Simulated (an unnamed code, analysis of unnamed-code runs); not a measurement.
# The vacancy V_Br in LiBr (Fm-3m) at charge +1, part 2 of 2

One charge state (+1) of a vacancy in LiBr (Fm-3m), run in a cell of 54 host atoms with 1 Br taken out.

unnamed code; plane-wave PAW DFT, PBE; relaxation and single points of a defect supercell at fixed charge in a uniform background.

So far: The structure; Relaxing the atoms, PBE.

### 3. Single point

Level of this step: plane-wave PAW DFT, PBE; single point of a charged defect supercell on the structure relaxed with PBE (unnamed code).

Defect states can disperse in a cell of this size, so the energy is taken again at a 2×2×2 shifted mesh, on the relaxed structure. This run also reports how far each state near the gap is spread.

The sampling is now a 2×2×2 shifted mesh.

File qp1.point/input.yaml:

```yaml
crystal:
  checkpoint: "../qp1.relax_smeared.run"
  host: checkpoint
total_charge: 1
basis:
  ecutwfc: 420
  xc_grid: 2
hamiltonian:
  xc: pbe
kpoints:
  mp_grid: { grid: [2, 2, 2], shift: [0.5, 0.5, 0.5] }
scf:
  occupations: { method: fermi_dirac, width: 0.01 }
  max_iter: 60
output:
  forces: true
  eigenvalues: true
  charged_corrections:
    epsilon: 3.56
    static_epsilon: 12.63
    defect_position: [0.5, 0.5, 0.5]
  eigenstates: { localisation: true }
  populations: true
  band_densities: [{ bands: [v1, v1] }, { bands: [c1, c1] }]
  write_density: true
  write_potential: true
  volumetric_format: npy
checkpoint:
  read: "../qp1.relax_smeared.run"
  write: "../qp1.point.run"
  compress: false
  write_wavefunctions: false
  write_every: 100000
```

Launch:

```bash
dft run input.yaml --threads 4 --pin off --max-ram 7536MiB --backend cpu --events-out ev --progress --plain --runs-dir out
```

Numbers of over 12 decimals in the logs are rounded to 6 here.

Output:

```text
[...]
crystal.checkpoint: the structure is that of <dir>, a `relax` run, at its step 5: its result, under pbe at a charge of 1 e; 53 atoms read, 0 with a starting moment; crystal.structure_sha256 for this input is
[...]
Crystal: 53 atoms, lattice volume = 1128.480 Å³
Basis set: ecut = 420 eV, 22123 PW (Γ), exchange–correlation on 160×160×160 points (8 copies of the dense FFT grid, shifted against one another)
Bands: 184, of which v1, the nominal top of the filled ones, is band 131 counted from 1 (130 counted from 0)
Symmetry: 1 space group operations
[...]
k-points: 4 of 8 (time reversal used)
[...]
SCF iter   6: F=-77974.671867 eV  HF=-77974.671867 eV  |F-HF|=9.75e-9  |Δ(HF+E_count)|=   1.56e-7  Δρ=1.02e-6  dr2=1.93e-8  ethr=3.82e-11  ⟨swp⟩=23.8  Hψ=6998  notcnv=0
SCF 1 converged in 6 iterations: F = -77974.671867 eV  dr2 = 1.93e-8
[...]
WARN: The input density's exchange-correlation potential varies sharply where the density is thin. Do not read a vacuum level from v_tot or v_xc, or from such a field of the output density. [...]
SCF converged after 6 iterations
Free energy (F): -77974.671867 eV
[...]
Internal energy: -77974.671867 eV  (E = F + TS)
E sigma→0 (E₀):  -77974.671867 eV
Fermi energy:    4.110045 eV
[...]
--- Forces (eV/Å), atoms counted from 1 ---
  atom   1  Li     0.00062256    -0.00054720    -0.00048688
  atom   2  Br    -0.00015079    -0.00162968     0.00004548
  [... 19 atoms left out ...]
  atom  22  Br    -0.00706416    -0.00106666    -0.00799227
  [... 5 atoms left out ...]
  atom  28  Li    -0.00125365     0.00186956     0.01623060
  atom  29  Br     0.00747500     0.00835963    -0.00099767
  [... 2 atoms left out ...]
  atom  32  Li    -0.00328965     0.01590999    -0.00076373
  [... 1 atom left out ...]
  atom  34  Li    -0.01517689     0.00148565    -0.00006852
  [... 8 atoms left out ...]
  atom  43  Br    -0.00657503     0.00072227     0.00838807
  atom  44  Li     0.01645239    -0.00032534     0.00030248
  atom  45  Br    -0.00037732     0.00672137     0.00678006
  atom  46  Li     0.00119412    -0.01622719     0.00094569
  [... 3 atoms left out ...]
  atom  50  Li    -0.00170972    -0.00119281    -0.01632105
  [... 3 atoms left out ...]
  max |Σ_I F_I| component: 1.28e-5 eV/Å
--- Charged-cell corrections in eV (Makov–Payne, q = +1.000 e, ε = 3.560 of the electrons, 12.630 with the ions) ---
[...]
E_corr1          = +0.561065  (monopole, q²α_M/2εL)
  F Makov-Payne    = n/a  (the rows are of the electrons' constant alone; dft place-levels tells what screens the charge)
[...]
--- Band table (eV) ---
[...]
[... further k-points left out ...]
--- Löwdin populations: 53 sites ---
  site symbol       q [e]
     0     Li      2.3788
     1     Br      7.5506
  [... 19 atoms left out ...]
    21     Br      7.5513
  [... 5 atoms left out ...]
    27     Li      2.3594
    28     Br      7.5513
  [... 2 atoms left out ...]
    31     Li      2.3594
  [... 1 atom left out ...]
    33     Li      2.3594
  [... 8 atoms left out ...]
    42     Br      7.5513
    43     Li      2.3594
    44     Br      7.5513
    45     Li      2.3594
  [... 3 atoms left out ...]
    49     Li      2.3594
  [... 3 atoms left out ...]
  spilling = 0.006417 (of n_electrons = 262.000000)
--- Band densities, each state counted as filled ---
  window                                       electrons  max residual (eV)  cut levels
  bands: [v1, v1]                               2.000000             2.9e-9           1
  bands: [c1, c1]                               2.000000             9.9e-5           0
```

It took 35 s on 4 threads of Intel Xeon Platinum 8488C (Sapphire Rapids), shared host; peak memory 3.7 GiB.

In the SCF lines HF is the Harris–Foulkes energy and dr2 the Hartree energy of the density residual, in eV; the loop may stop once dr2 is under the threshold and the program's other checks hold. Hψ counts applications of the Hamiltonian.

Under PBE at a 2×2×2 shifted mesh the largest force component on this structure is 0.02 eV/Å.

States next to the filling edge at the first k-point, on the run's own zero (eigenstates.tsv). The participation number counts the atoms that a state is spread over, of 53; bands count from 0.

| spin | band | energy (eV) | occupation | participation | largest share on | share |
| --- | --- | --- | --- | --- | --- | --- |
| both | 125 | 1.617 | 2.00 | 18.7 | Br20 | 0.10 |
| both | 126 | 1.629 | 2.00 | 25.9 | Br24 | 0.06 |
| both | 127 | 1.651 | 2.00 | 25.0 | Br53 | 0.07 |
| both | 128 | 1.651 | 2.00 | 25.1 | Br2 | 0.07 |
| both | 129 | 1.747 | 2.00 | 28.5 | Br4 | 0.05 |
| both | 130 | 1.747 | 2.00 | 28.5 | Br20 | 0.05 |
| both | 131 | 6.454 | 0.00 | 21.6 | Li34 | 0.08 |
| both | 132 | 7.309 | 0.00 | 47.6 | Li28 | 0.03 |
| both | 133 | 7.573 | 0.00 | 48.5 | Li42 | 0.03 |
| both | 134 | 7.734 | 0.00 | 46.0 | Br2 | 0.03 |
| both | 135 | 7.891 | 0.00 | 49.4 | Li1 | 0.03 |

Under PBE at the first k-point of a 2×2×2 shifted mesh, the highest filled state is spread over 29 of 53 atoms, and the lowest empty one, 4.71 eV above it, is spread over 22 of 53 atoms.

Löwdin populations of the atoms near the centre, and their excess over far atoms of the same element, which can also hold differences between inequivalent host sites (the log counts sites from 0):

| atom | distance from the centre (Å) | electrons | excess |
| --- | --- | --- | --- |
| Li46 | 3.06 | 2.359 | -0.012 |
| Li44 | 3.06 | 2.359 | -0.012 |
| Li50 | 3.06 | 2.359 | -0.012 |
| Li28 | 3.06 | 2.359 | -0.012 |
| Li34 | 3.07 | 2.359 | -0.012 |
| Li32 | 3.07 | 2.359 | -0.012 |
| Br43 | 3.81 | 7.551 | 0.000 |
| Br45 | 3.82 | 7.551 | 0.000 |

Smooth density of the highest filled band in the ac plane at fractional y = 0.500, through the centre, with atoms of Br within 0.45 Å of it.

Ten even steps from '0' (-0.25 × 1e-2 Å⁻³) to '9' (1.75 × 1e-2 Å⁻³), each cell a mean:
```
111111111111121111111111222111111
112232211111244321111112454311111
112444431111259731111112488421111
112430243111247611321111354013211
111342144211112204863111122147521
111124444211111125874211112357632
111111222211111112343111111123321
111111111111111111111111111111111
112221111111111111111111222111111
123664211111111111111112465311111
123797311111111111111112599521111
112331022111111111111111243012111
111112475211111111111111111266321
111113697421111111111111112489631
111111244311111111111111111234421
111111111111111111111111111111111
112211111111122111111111111111111
124542111111246421111112333321111
124884221111259831111112344443111
113540132111136501432111342034211
111221475211112215973111234334321
111113676311111124764211112343321
111111233211111111232111111122211
111111111111111111111111111111111
```
Columns run along a (11.7 Å), rows up along c (11.7 Å). Atoms in or near the plane, at fractional coordinates: Br at (0.17, 0.17), Br at (0.17, 0.50), Br at (0.17, 0.83), Br at (0.50, 0.17), Br at (0.50, 0.83), Br at (0.83, 0.17), Br at (0.83, 0.50), Br at (0.83, 0.83).

Smooth density of the lowest empty band in the ac plane at fractional y = 0.500, through the centre, with atoms of Br within 0.45 Å of it.

Ten steps, logarithmic in the rise over the least value, from '0' (0.01 × 1e-2 Å⁻³) to '9' (3.00 × 1e-2 Å⁻³), each cell a mean:
```
555542111111345666654321101123455
556653000000024566554431011112344
455664331000034566544331023321133
233453464100036544433321023122112
110145676213225776541111013333201
110036775245554467752001001222100
110001333467777654331000011000011
210000235678888887653200001222222
320000246788999999876520000234444
542244236789999999988751343234555
555446644789999999999863576445556
666653674578999999999986477356666
666654576368999999999987457645566
555543466247899999999988644654345
444442123125788999999988753122124
333332100002467889999887653100012
122211110000124567888876531000001
100111000000135544567664345420001
101333210110036776434441577752001
111231331012114446741110476343212
321122332023334555552000145356543
443212331023445566431000001256655
544321010123455666542100000135665
555432111123455666554321111234555
```
Columns run along a (11.7 Å), rows up along c (11.7 Å). Atoms in or near the plane, at fractional coordinates: Br at (0.17, 0.17), Br at (0.17, 0.50), Br at (0.17, 0.83), Br at (0.50, 0.17), Br at (0.50, 0.83), Br at (0.83, 0.17), Br at (0.83, 0.50), Br at (0.83, 0.83).

Valence density in the ac plane at fractional y = 0.500, through the centre, with atoms of Br within 0.45 Å of it. It is the smooth field of the valence electrons, not physical close to the nuclei.

Ten even steps from '0' (0.0 e/Å³) to '9' (1.1 e/Å³), each cell a mean:
```
001110000000011100000000111100000
012443210000134432000001355421000
014899741000259997310001599984100
013884685100149747841001487369410
001496588310026955972000158769731
000147997310002489973100014789631
000012343210000123432100000133310
000000011000000000110000000000000
001111000000000000000001111000000
013565310000000000000001455420000
014899852000000000000002699973100
013883596200000000000001596378410
001487598310000000000000268669620
000136897310000000000000014798521
000001233210000000000000001233210
000000000000000000000000000000000
001111000000111110000001111100000
013554210000136653100002466521000
025999841000159988510002699884100
014873684100138735951001496278410
001596697210014877973100258779620
000147896310001368863100013688521
000001233100000012221000000122210
000000000000000000000000000000000
```
Columns run along a (11.7 Å), rows up along c (11.7 Å). Atoms in or near the plane, at fractional coordinates: Br at (0.17, 0.17), Br at (0.17, 0.50), Br at (0.17, 0.83), Br at (0.50, 0.17), Br at (0.50, 0.83), Br at (0.83, 0.17), Br at (0.83, 0.50), Br at (0.83, 0.83).

From the caveats of place-levels on the PBE run of this state at a 2×2×2 shifted mesh, each cut to its opening words:

- charge +1: its alignment with the host at atomic sites is doubtful: the cell is too small to show whether the defect's potential has decayed: take a larger one

### 4. What came out

```json
{"charge": "+1", "total moment": "none, the run has no spin polarisation", "energy gained in the first finished relaxation of this state as set up": "0.92 eV, from the randomly displaced start", "largest displacement from the ideal sites": "0.31 Å", "atoms nearest to the centre": "Li 3.06, Li 3.06, Li 3.06, Li 3.06, Li 3.07, Li 3.07 Å", "correction by place-levels, image charge and alignment (PBE)": "-0.08 eV", "highest filled state at the first k-point": "spread over 29 of 53 atoms", "lowest empty state at the first k-point": "4.71 eV above it, spread over 22 of 53 atoms"}
```

In words: At charge +1 the cell relaxes by 0.92 eV from its start (a figure that depends in part on that start) in its first finished relaxation; after the last one (PBE) atoms stand up to 0.31 Å from the ideal sites; at the first k-point the highest filled state is spread over 29 of 53 atoms and the lowest empty one lies 4.71 eV above it. place-levels (PBE) holds charge +1 at 0 μB, and puts (+1/0) at 3.99 eV above the valence top, with a gap of 4.91 eV. The energy fell by 0.922 eV from the randomly displaced start; against the sites as typed, Li44 ends farthest off, by 0.31 Å, once the mean shift is taken out. Against a neutral run at the same places, place-levels reads the difference in charge as narrow (0.60 Å where it is widest against the cell, wide from 1.65 Å); the carrier so read can be that of either run. What this leaves open: PBE makes the gap too small and tends to spread out bound carriers.

[Logs are printed without paths, hosts, clocks, repeated set-up lines and the standing remarks that a program may print on its own settings, such as how far it seeks lower states.]

[Hosts, paths, dates, database ids (printed as entryN), source tags and the programs' standing remarks are cut or masked in the printed files.]

[A defect's name tells the site on which it was built; relaxed atoms can leave that site.]

[For some hosts the program warned that the k-mesh of the response run may be too coarse for force constants and the static dielectric constant; such warnings are not shown here.]
